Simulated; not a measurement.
# O_i (8-fold void) in Al2O3 (R-3c), charge 0

One charge state (0) of a self-interstitial in Al2O3 (R-3c), run in a cell of 80 host atoms with 1 O put in.

Method: plane-wave PAW DFT, LDA; relaxation and single points of a defect supercell.

## (1) Set-up

The cell holds 81 atoms: 32 Al and 49 O. Its edges and angles: a = 10.183 Å, b = 10.183 Å, c = 10.183 Å, α = 55.3°, β = 55.3°, γ = 55.3°. It derives from Al2O3 (space group R-3c). Nearest the centre at fractional (0.495, 0.496, 0.009): O81 at 0.00 Å, Al63 at 1.91 Å, Al12 at 1.91 Å, O47 at 1.91 Å, O10 at 1.91 Å, O59 at 1.97 Å, O28 at 1.97 Å, O75 at 2.02 Å.

As a file:

```xyz
81
Lattice="4.7292 2.7304 8.5945 -4.7292 2.7304 8.5945 0.0000 -5.4609 8.5945" Properties=species:S:1:pos:R:3 pbc="T T T"
Al    0.0000    0.0000    8.3536
Al    0.0000    0.0000   10.9842
Al    0.0000    0.0000    1.9077
Al    0.0000    0.0000    4.5382
O     0.9181   -1.3652    5.3716
O     1.6414    0.1125    7.5202
O    -1.6414   -0.1125    5.3716
O     0.7232    1.4777    5.3716
O    -0.7232   -1.4777    7.5202
O    -0.9181    1.3652    7.5202
Al    0.0000   -2.7304   12.6508
Al    0.0000   -2.7304   15.2814
Al    0.0000   -2.7304    6.2049
Al    0.0000   -2.7304    8.8355
O     0.9181   -4.0956    9.6689
O     1.6414   -2.6179   11.8175
O    -1.6414   -2.8430    9.6689
O     0.7232   -1.2527    9.6689
O    -0.7232   -4.2082   11.8175
O    -0.9181   -1.3652   11.8175
Al   -2.3646    1.3652   12.6508
Al   -2.3646    1.3652   15.2814
Al   -2.3646    1.3652    6.2049
Al   -2.3646    1.3652    8.8355
O    -1.4465    0.0000    9.6689
O    -0.7232    1.4777   11.8175
O    -4.0060    1.2527    9.6689
O    -1.6414    2.8430    9.6689
O    -3.0879   -0.1125   11.8175
O    -3.2828    2.7304   11.8175
Al   -2.3646   -1.3652   16.9481
Al   -2.3646   -1.3652   19.5787
Al   -2.3646   -1.3652   10.5022
Al   -2.3646   -1.3652   13.1328
O    -1.4465   -2.7304   13.9661
O    -0.7232   -1.2527   16.1148
O    -4.0060   -1.4777   13.9661
O    -1.6414    0.1125   13.9661
O    -3.0879   -2.8430   16.1148
O    -3.2828    0.0000   16.1148
Al    2.3646    1.3652   12.6508
Al    2.3646    1.3652   15.2814
Al    2.3646    1.3652    6.2049
Al    2.3646    1.3652    8.8355
O     3.2828    0.0000    9.6689
O     4.0060    1.4777   11.8175
O     0.7232    1.2527    9.6689
O     3.0879    2.8430    9.6689
O     1.6414   -0.1125   11.8175
O     1.4465    2.7304   11.8175
Al    2.3646   -1.3652   16.9481
Al    2.3646   -1.3652   19.5787
Al    2.3646   -1.3652   10.5022
Al    2.3646   -1.3652   13.1328
O     3.2828   -2.7304   13.9661
O     4.0060   -1.2527   16.1148
O     0.7232   -1.4777   13.9661
O     3.0879    0.1125   13.9661
O     1.6414   -2.8430   16.1148
O     1.4465    0.0000   16.1148
Al    0.0000    2.7304   16.9481
Al    0.0000    2.7304   19.5787
Al    0.0000    2.7304   10.5022
Al    0.0000    2.7304   13.1328
O     0.9181    1.3652   13.9661
O     1.6414    2.8430   16.1148
O    -1.6414    2.6179   13.9661
O     0.7232    4.2082   13.9661
O    -0.7232    1.2527   16.1148
O    -0.9181    4.0956   16.1148
Al    0.0000    0.0000   21.2454
Al    0.0000    0.0000   23.8760
Al    0.0000    0.0000   14.7995
Al    0.0000    0.0000   17.4301
O     0.9181   -1.3652   18.2634
O     1.6414    0.1125   20.4120
O    -1.6414   -0.1125   18.2634
O     0.7232    1.4777   18.2634
O    -0.7232   -1.4777   20.4120
O    -0.9181    1.3652   20.4120
O    -0.0051    2.6548    8.5946
```

The host's dielectric constants go in as inputs: (3.25, 3.25, 3.21) for the electrons alone, (9.37, 9.37, 11.31) with the ions, computed on the host (DFPT, LDA).

The cell's shortest repeat is 9.5 Å.

## (2) Relaxation, LDA

Each atom starts 0.03 Å or so off its site in a random direction. Forces are taken at one point at (¼, ¼, ¼).

A first try with fixed occupations did not converge (297 cycles in all, 1.9 min). This run has a Fermi–Dirac width of 0.01 eV.

q0.relax_smeared/input.yaml

```yaml
crystal:
  lattice:
    - [2.36462082, 1.36521447, 4.29727071]
    - [-2.36462082, 1.36521447, 4.29727071]
    - [0.0, -2.73042893, 4.29727071]
  atoms:
    - { symbol: Al, position: [0.6479746, 0.6479746, 0.6479746] }
    - { symbol: Al, position: [0.8520254, 0.8520254, 0.8520254] }
    - { symbol: Al, position: [0.1479746, 0.1479746, 0.1479746] }
    - { symbol: Al, position: [0.3520254, 0.3520254, 0.3520254] }
    - { symbol: O, position: [0.44414136, 0.05585864, 0.75] }
    - { symbol: O, position: [0.94414136, 0.25, 0.55585864] }
    - { symbol: O, position: [0.05585864, 0.75, 0.44414136] }
    - { symbol: O, position: [0.75, 0.44414136, 0.05585864] }
    - { symbol: O, position: [0.25, 0.55585864, 0.94414136] }
    - { symbol: O, position: [0.55585864, 0.94414136, 0.25] }
  supercell: [2, 2, 2]
  defects:
    - { interstitial: { symbol: O, position: [0.494839, 0.495925, 0.009237] } }
basis:
  ecutwfc: 420
  xc_grid: 2
hamiltonian:
  xc: lda
kpoints:
  mp_grid: { grid: [1, 1, 1], shift: [0.25, 0.25, 0.25] }
scf:
  occupations: { method: fermi_dirac, width: 0.01 }
  max_iter: 80
output:
  forces: true
  charged_corrections: { epsilon: [3.25, 3.25, 3.21], static_epsilon: [9.37, 9.37, 11.31] }
relax:
  f_tol: 0.02
  max_steps: 80
  random_displacement: { amplitude: 0.03, seed: 3646 }
checkpoint:
  write: "../q0.relax_smeared.run"
  compress: false
  write_wavefunctions: true
  write_every: 100000
```

Started as:

```
dft run input.yaml --threads 4 --pin off --max-ram 6594MiB --backend cpu --events-out ev --progress --plain --runs-dir out
```

Numbers of over 12 decimals in the logs are rounded to 6 here.

The log of the run:

```text
[... repeated set-up lines and file paths are left out, and long positions are rounded to six places ...]
Engine: dft, aarch64-unknown-linux-gnu
Pseudopotentials: kind: paw
Pseudopotential: Al, paw, valence charge 3, recommended cutoff 420 eV (normal), Al.paw
Pseudopotential: O, paw, valence charge 6, recommended cutoff 420 eV (normal), O.paw
Functional definition: SPW92
  exchange = slater_x
  correlation = pw_c
Crystal: 81 atoms, lattice volume = 665.881 Å³
Basis set: ecut = 420 eV, 12965 PW (Γ), exchange–correlation on 144×144×144 points (8 copies of the dense FFT grid, shifted against one another)
Bands: 276, of which v1, the nominal top of the filled ones, is band 195 counted from 1 (194 counted from 0)
Symmetry: 1 space group operations
k-points: 1
Non-local potential: Al, projectors of the file, l = 0: 2, l = 1: 2, l = 2: 1
Non-local potential: O, projectors of the file, l = 0: 2, l = 1: 2, l = 2: 1
PAW form: soft (Blöchl's): semilocal exchange-correlation on the pseudo side does not see the compensation charge
PAW frozen core: Al, regenerated for the run's functional, and the local potential with it (the file was generated under x = pbe(κ = 0.804, μ = 0.219515), c = pbe(β = 0.066725))
PAW frozen core: O, regenerated for the run's functional, and the local potential with it (the file was generated under x = pbe(κ = 0.804, μ = 0.219515), c = pbe(β = 0.066725))
PAW one-centre angular grid: Al, 110 points (default); XC on 64 Gauss nodes
PAW one-centre angular grid: O, 110 points (default); XC on 64 Gauss nodes
Initial density: superposition of atomic densities (neutral atoms: chi_scale 0, normalization atom), corrected by the library's trained network
Initial wavefunctions: pseudopotential atomic-orbital guess
Functional: x = slater, c = lda
SCF iter   1: F=—  HF=-43743.033716 eV  |F-HF|=—  |Δ(HF+E_count)|=         —  Δρ=1.83e-2  dr2=2.02e0  ethr=1.77e-3  ⟨swp⟩=8.0  Hψ=1452  notcnv=0  defer=30
preconditioner: auto → Kerker (q_TF=auto, 2.496 Å⁻¹)  [metal: Δε(μ)=0.003 eV  Ē_g=17.368 eV  σ=0.010 eV  W_gap=0.08  n_scr=174 (ndim 8)  ℏωp=28.4 eV  f_vac=0.000  D(μ)=99.38/eV (n_scr^D=1592)]
SCF iter   2: F=—  HF=-43742.539357 eV  |F-HF|=—  |Δ(HF+E_count)|=   4.94e-1  Δρ=1.64e-2  dr2=8.46e-1  ethr=5.17e-4  ⟨swp⟩=3.0  Hψ=473  notcnv=0  defer=73
SCF iter   3: F=—  HF=-43742.736477 eV  |F-HF|=—  |Δ(HF+E_count)|=   1.97e-1  Δρ=3.27e-2  dr2=2.08e0  ethr=2.17e-4  ⟨swp⟩=2.0  Hψ=406  notcnv=0  defer=73  recentre
SCF iter   4: F=—  HF=-43742.488263 eV  |F-HF|=—  |Δ(HF+E_count)|=   2.48e-1  Δρ=2.64e-2  dr2=1.43e0  ethr=2.17e-4  ⟨swp⟩=2.0  Hψ=466  notcnv=0  defer=73
SCF iter   5: F=—  HF=-43742.518820 eV  |F-HF|=—  |Δ(HF+E_count)|=   3.06e-2  Δρ=2.77e-2  dr2=1.61e0  ethr=2.17e-4  ⟨swp⟩=2.0  Hψ=350  notcnv=0  defer=73
SCF iter   6: F=—  HF=-43742.578102 eV  |F-HF|=—  |Δ(HF+E_count)|=   5.93e-2  Δρ=2.87e-2  dr2=1.68e0  ethr=2.17e-4  ⟨swp⟩=1.0  Hψ=203  notcnv=0  defer=73
SCF iter   7: F=—  HF=-43742.510640 eV  |F-HF|=—  |Δ(HF+E_count)|=   6.75e-2  Δρ=2.72e-2  dr2=1.52e0  ethr=2.17e-4  ⟨swp⟩=1.0  Hψ=203  notcnv=0  defer=73
SCF iter   8: F=—  HF=-43742.430913 eV  |F-HF|=—  |Δ(HF+E_count)|=   7.97e-2  Δρ=2.20e-2  dr2=1.01e0  ethr=2.17e-4  ⟨swp⟩=1.0  Hψ=318  notcnv=0  defer=73
SCF iter   9: F=—  HF=-43742.410643 eV  |F-HF|=—  |Δ(HF+E_count)|=   2.03e-2  Δρ=1.38e-2  dr2=3.87e-1  ethr=2.17e-4  ⟨swp⟩=1.0  Hψ=203  notcnv=0  defer=73
SCF iter  10: F=—  HF=-43742.409573 eV  |F-HF|=—  |Δ(HF+E_count)|=   1.07e-3  Δρ=1.24e-2  dr2=3.15e-1  ethr=9.93e-5  ⟨swp⟩=1.0  Hψ=203  notcnv=0  defer=73
SCF iter  11: F=—  HF=-43742.410114 eV  |F-HF|=—  |Δ(HF+E_count)|=   5.40e-4  Δρ=1.31e-2  dr2=3.69e-1  ethr=8.08e-5  ⟨swp⟩=1.0  Hψ=203  notcnv=0  defer=73
SCF iter  12: F=—  HF=-43742.405898 eV  |F-HF|=—  |Δ(HF+E_count)|=   4.22e-3  Δρ=8.72e-3  dr2=1.58e-1  ethr=8.08e-5  ⟨swp⟩=1.0  Hψ=203  notcnv=0  defer=73
SCF iter  13: F=—  HF=-43742.404367 eV  |F-HF|=—  |Δ(HF+E_count)|=   1.53e-3  Δρ=6.06e-3  dr2=7.62e-2  ethr=4.04e-5  ⟨swp⟩=1.0  Hψ=203  notcnv=0  defer=73
SCF iter  14: F=—  HF=-43742.403486 eV  |F-HF|=—  |Δ(HF+E_count)|=   8.81e-4  Δρ=3.33e-3  dr2=2.27e-2  ethr=1.95e-5  ⟨swp⟩=1.0  Hψ=203  notcnv=0  defer=73
SCF iter  15: F=—  HF=-43742.403120 eV  |F-HF|=—  |Δ(HF+E_count)|=   3.66e-4  Δρ=8.13e-4  dr2=1.36e-3  ethr=5.83e-6  ⟨swp⟩=1.0  Hψ=203  notcnv=0  defer=73
SCF iter  16: F=—  HF=-43742.403591 eV  |F-HF|=—  |Δ(HF+E_count)|=   4.71e-4  Δρ=1.35e-4  dr2=3.66e-5  ethr=3.49e-7  ⟨swp⟩=1.0  Hψ=203  notcnv=0  defer=73
SCF iter  17: F=—  HF=-43742.403589 eV  |F-HF|=—  |Δ(HF+E_count)|=   2.10e-6  Δρ=7.48e-5  dr2=1.21e-5  ethr=9.39e-9  ⟨swp⟩=2.0  Hψ=204  notcnv=0  defer=73
SCF iter  18: F=-43742.403586 eV  HF=-43742.403589 eV  |F-HF|=2.38e-6  |Δ(HF+E_count)|=   1.21e-7  Δρ=4.01e-5  dr2=3.43e-6  ethr=2.56e-9  ⟨swp⟩=2.0  Hψ=476  notcnv=0
SCF 1 converged in 18 iterations: F = -43742.403586 eV  dr2 = 3.43e-6
  greatest PAW one-centre occupation: 0.903 electrons in one spin orbital (limit 2), on the O atom at site 80 (counted from 0), in its partial waves of l = 0
relax step   1: F+E_penalty+E_count = -43742.40358636 eV  Δ(F+E_penalty+E_count) = +0.000e0 eV  max|allowed force component| = 3.162e0 eV/Å  Δτ_max = 0.0000 Å  (18 SCF iters, dr2 threshold 1.00e-5 eV, accepted)
[... the SCF cycles and remarks between the steps are left out from here to the last step ...]
relax step   2: F+E_penalty+E_count = -43744.39555421 eV  Δ(F+E_penalty+E_count) = -1.992e0 eV  max|allowed force component| = 1.363e0 eV/Å  Δτ_max = 0.1046 Å  (17 SCF iters, dr2 threshold 1.00e-4 eV, accepted)
relax step   3: F+E_penalty+E_count = -43745.10003405 eV  Δ(F+E_penalty+E_count) = -7.045e-1 eV  max|allowed force component| = 3.661e-1 eV/Å  Δτ_max = 0.1045 Å  (18 SCF iters, dr2 threshold 1.00e-4 eV, accepted)
relax step   4: F+E_penalty+E_count = -43745.11727575 eV  Δ(F+E_penalty+E_count) = -1.724e-2 eV  max|allowed force component| = 2.819e-2 eV/Å  Δτ_max = 0.0236 Å  (11 SCF iters, dr2 threshold 9.67e-6 eV, accepted)
SCF iter   1: F=—  HF=-43745.117363 eV  |F-HF|=—  |Δ(HF+E_count)|=         —  Δρ=9.61e-4  dr2=2.58e-3  ethr=4.38e-6  ⟨swp⟩=4.0  Hψ=577  notcnv=0  defer=73
SCF iter   2: F=—  HF=-43745.118804 eV  |F-HF|=—  |Δ(HF+E_count)|=   1.44e-3  Δρ=5.84e-3  dr2=8.37e-2  ethr=6.62e-7  ⟨swp⟩=2.0  Hψ=465  notcnv=0  defer=73  recentre
SCF iter   3: F=—  HF=-43745.117285 eV  |F-HF|=—  |Δ(HF+E_count)|=   1.52e-3  Δρ=2.25e-4  dr2=2.57e-4  ethr=6.62e-7  ⟨swp⟩=2.0  Hψ=204  notcnv=0  defer=73
SCF iter   4: F=—  HF=-43745.117245 eV  |F-HF|=—  |Δ(HF+E_count)|=   4.05e-5  Δρ=9.53e-5  dr2=6.14e-5  ethr=6.58e-8  ⟨swp⟩=3.0  Hψ=397  notcnv=0  defer=73
SCF iter   5: F=—  HF=-43745.117736 eV  |F-HF|=—  |Δ(HF+E_count)|=   4.91e-4  Δρ=8.20e-5  dr2=3.24e-5  ethr=1.57e-8  ⟨swp⟩=1.0  Hψ=203  notcnv=0  defer=73
SCF iter   6: F=—  HF=-43745.117765 eV  |F-HF|=—  |Δ(HF+E_count)|=   2.94e-5  Δρ=8.67e-4  dr2=1.88e-3  ethr=8.31e-9  ⟨swp⟩=2.0  Hψ=351  notcnv=0  defer=73  recentre
SCF iter   7: F=—  HF=-43745.117732 eV  |F-HF|=—  |Δ(HF+E_count)|=   3.35e-5  Δρ=3.89e-5  dr2=9.16e-6  ethr=8.31e-9  ⟨swp⟩=2.0  Hψ=351  notcnv=0  defer=73
SCF iter   8: F=—  HF=-43745.117730 eV  |F-HF|=—  |Δ(HF+E_count)|=   1.60e-6  Δρ=2.20e-5  dr2=2.16e-6  ethr=2.35e-9  ⟨swp⟩=2.0  Hψ=350  notcnv=0  defer=73
SCF iter   9: F=—  HF=-43745.117730 eV  |F-HF|=—  |Δ(HF+E_count)|=   1.74e-7  Δρ=1.44e-5  dr2=7.75e-7  ethr=5.53e-10  ⟨swp⟩=1.0  Hψ=203  notcnv=0  defer=73
SCF iter  10: F=—  HF=-43745.117730 eV  |F-HF|=—  |Δ(HF+E_count)|=   4.22e-8  Δρ=8.76e-6  dr2=2.72e-7  ethr=1.99e-10  ⟨swp⟩=1.0  Hψ=203  notcnv=0  defer=73
SCF iter  11: F=-43745.117730 eV  HF=-43745.117730 eV  |F-HF|=3.84e-8  |Δ(HF+E_count)|=   1.54e-8  Δρ=3.75e-6  dr2=4.86e-8  ethr=2.56e-11  ⟨swp⟩=3.0  Hψ=623  notcnv=0
SCF 5 converged in 11 iterations: F = -43745.117730 eV  dr2 = 4.86e-8
relax step   5: F+E_penalty+E_count = -43745.11772988 eV  Δ(F+E_penalty+E_count) = -4.541e-4 eV  max|allowed force component| = 1.017e-2 eV/Å  Δτ_max = 0.0026 Å  (11 SCF iters, accepted)
NSCF: frozen V_eff on 1 k-points
the band table was solved once a step of the walk had ended and its energy, with any forces and stress, was formed, with the checks that follow a solve (1320 applications of the Hamiltonian). They found nothing against the state; [...]
SCF converged after 11 iterations
Free energy (F): -43745.117730 eV
Harris-Foulkes:  -43745.117730 eV  (|F-HF|=3.84e-8)
Internal energy: -43745.090012 eV  (E = F + TS)
E sigma→0 (E₀):  -43745.103871 eV
Entropy (-TS):   -0.027718 eV (-0.342 meV/atom)
Fermi energy:    9.260541 eV
--- Per-component energies (eV) ---
  E_band       = 557.034128
  E_kinetic    = 9631.625771
  E_local      = -15890.431888  (includes V_loc(G=0)·N_el)
  E_nonlocal   = 2768.521039
  E_hartree    = 5834.182073
  E_xc         = -4916.488864
  E_vxc        = -5643.525262  (∫ρ·V_xc dr)
  E_paw        = -21436.523890  (= ΣΔE_a)
  E_vpaw       = -1977.646152  (= ΣTr[D̂ρ^β])
  E_aug_tail   = 0.126693  (compensation charges beyond the density's cutoff)
  E_ewald      = -19742.633027
  E_core_change = 6.532082  (= ΣΔE_core)
  E_smearing   = -0.027718  (= −TS)
  E_closure    = -0.000000  (closes the sum)
  Σ components = -43745.117730   (vs F -43745.117730, Δ=0.00e0)
--- Forces (eV/Å), atoms counted from 1 ---
  atom   1  Al     0.00371159    -0.00112718    -0.00125217
  atom   2  Al     0.00299321     0.00214525    -0.00242928
  [... 7 atoms left out ...]
  atom  10  O     -0.00056996    -0.00033453     0.00243776
  [... 1 atom left out ...]
  atom  12  Al     0.00017314     0.00071679    -0.00743947
  [... 15 atoms left out ...]
  atom  28  O      0.00050599    -0.00057864    -0.00027766
  [... 7 atoms left out ...]
  atom  36  O      0.00014585    -0.00095705     0.00211501
  [... 10 atoms left out ...]
  atom  47  O     -0.00200488    -0.00054907     0.00292030
  [... 11 atoms left out ...]
  atom  59  O     -0.00545860     0.00283275     0.00428753
  [... 3 atoms left out ...]
  atom  63  Al    -0.00133086    -0.00324653     0.00138130
  [... 11 atoms left out ...]
  atom  75  O      0.00095800     0.00256283     0.00237674
  [... 5 atoms left out ...]
  atom  81  O      0.00335455     0.00113270    -0.01017473
  max |Σ_I F_I| component: 6.69e-6 eV/Å
--- Band table (eV) ---
  k-point 0: bands = ["-11.4629", "-10.8887", "-10.4776", "-10.3185", [... 268 left out ...] "21.0430", "21.0448", "21.1254", "21.1260"]
--- Relaxed structure (5 steps of the walk, 5 accepted, 0 SCFs on fresh bases) ---
  F+E_penalty+E_count = -43745.11772988 eV   max|allowed force component| = 1.017e-2 eV/Å
  atoms:
    - { symbol: Al, position: [0.322982, 0.320131, 0.330409] }
    - { symbol: Al, position: [0.425538, 0.425577, 0.430008] }
    [... 7 atoms left out ...]
    - { symbol: O, position: [0.258944, 0.465799, 0.141856] }
    [... 1 atom left out ...]
    - { symbol: Al, position: [0.428321, 0.428602, 0.929240] }
    [... 15 atoms left out ...]
    - { symbol: O, position: [0.357996, 0.741113, 0.034568] }
    [... 7 atoms left out ...]
    - { symbol: O, position: [0.465459, 0.641491, 0.760071] }
    [... 10 atoms left out ...]
    - { symbol: O, position: [0.533804, 0.358687, 0.240714] }
    [... 11 atoms left out ...]
    - { symbol: O, position: [0.641127, 0.259337, 0.966082] }
    [... 3 atoms left out ...]
    - { symbol: Al, position: [0.571053, 0.571846, 0.071533] }
    [... 11 atoms left out ...]
    - { symbol: O, position: [0.740360, 0.534514, 0.858711] }
    [... 5 atoms left out ...]
    - { symbol: O, position: [0.499664, 0.500290, 0.000509] }
```

The job ended after 51 s (4 threads of Arm Neoverse V2, shared host; peak memory 1.3 GiB; 3.2 min of CPU time).

The steps of the relaxation:

| step | energy less that of the first step (eV) | largest force component (eV/Å) |
| --- | --- | --- |
| 1 | 0.0000 | 3.1623 |
| 2 | -1.9920 | 1.3631 |
| 3 | -2.6964 | 0.3661 |
| 4 | -2.7137 | 0.0282 |
| 5 | -2.7141 | 0.0102 |

The atoms that moved most (Å, from the sites as typed, ahead of the random displacement, the mean shift of all atoms taken out):

| atom | dx | dy | dz | length |
| --- | --- | --- | --- | --- |
| O28 | -0.168 | -0.029 | 0.074 | 0.186 |
| O10 | -0.058 | -0.160 | -0.073 | 0.185 |
| O59 | 0.167 | 0.027 | -0.074 | 0.184 |
| O75 | 0.058 | 0.158 | 0.073 | 0.184 |
| O47 | 0.107 | -0.129 | 0.070 | 0.182 |
| O36 | -0.107 | 0.126 | -0.070 | 0.179 |
| O81 | 0.005 | 0.074 | 0.003 | 0.074 |
| Al12 | 0.001 | -0.003 | 0.069 | 0.069 |

The largest force component ends at 0.0102 eV/Å, within the tolerance of 0.02 eV/Å. The energy fell by 2.71 eV, counted from the randomly displaced start.

Neighbours of O81 at the end:

| atom | distance (Å) |
| --- | --- |
| Al63 | 1.839 |
| Al12 | 1.842 |
| O47 | 2.137 |
| O36 | 2.140 |
| O75 | 2.142 |
| O28 | 2.142 |
| O10 | 2.144 |
| O59 | 2.145 |

(Part 1 of 2 ends here.)

[Logs are printed without paths, hosts, clocks, repeated set-up lines and the standing remarks that a program may print on its own settings, such as how far it seeks lower states.]

[Hosts, paths, dates, database ids (printed as entryN), source tags and the programs' standing remarks are cut or masked in the printed files.]

[A defect's name tells the site on which it was built; relaxed atoms can leave that site.]

[For some hosts the program warned that the k-mesh of the response run may be too coarse for force constants and the static dielectric constant; such warnings are not shown here.]
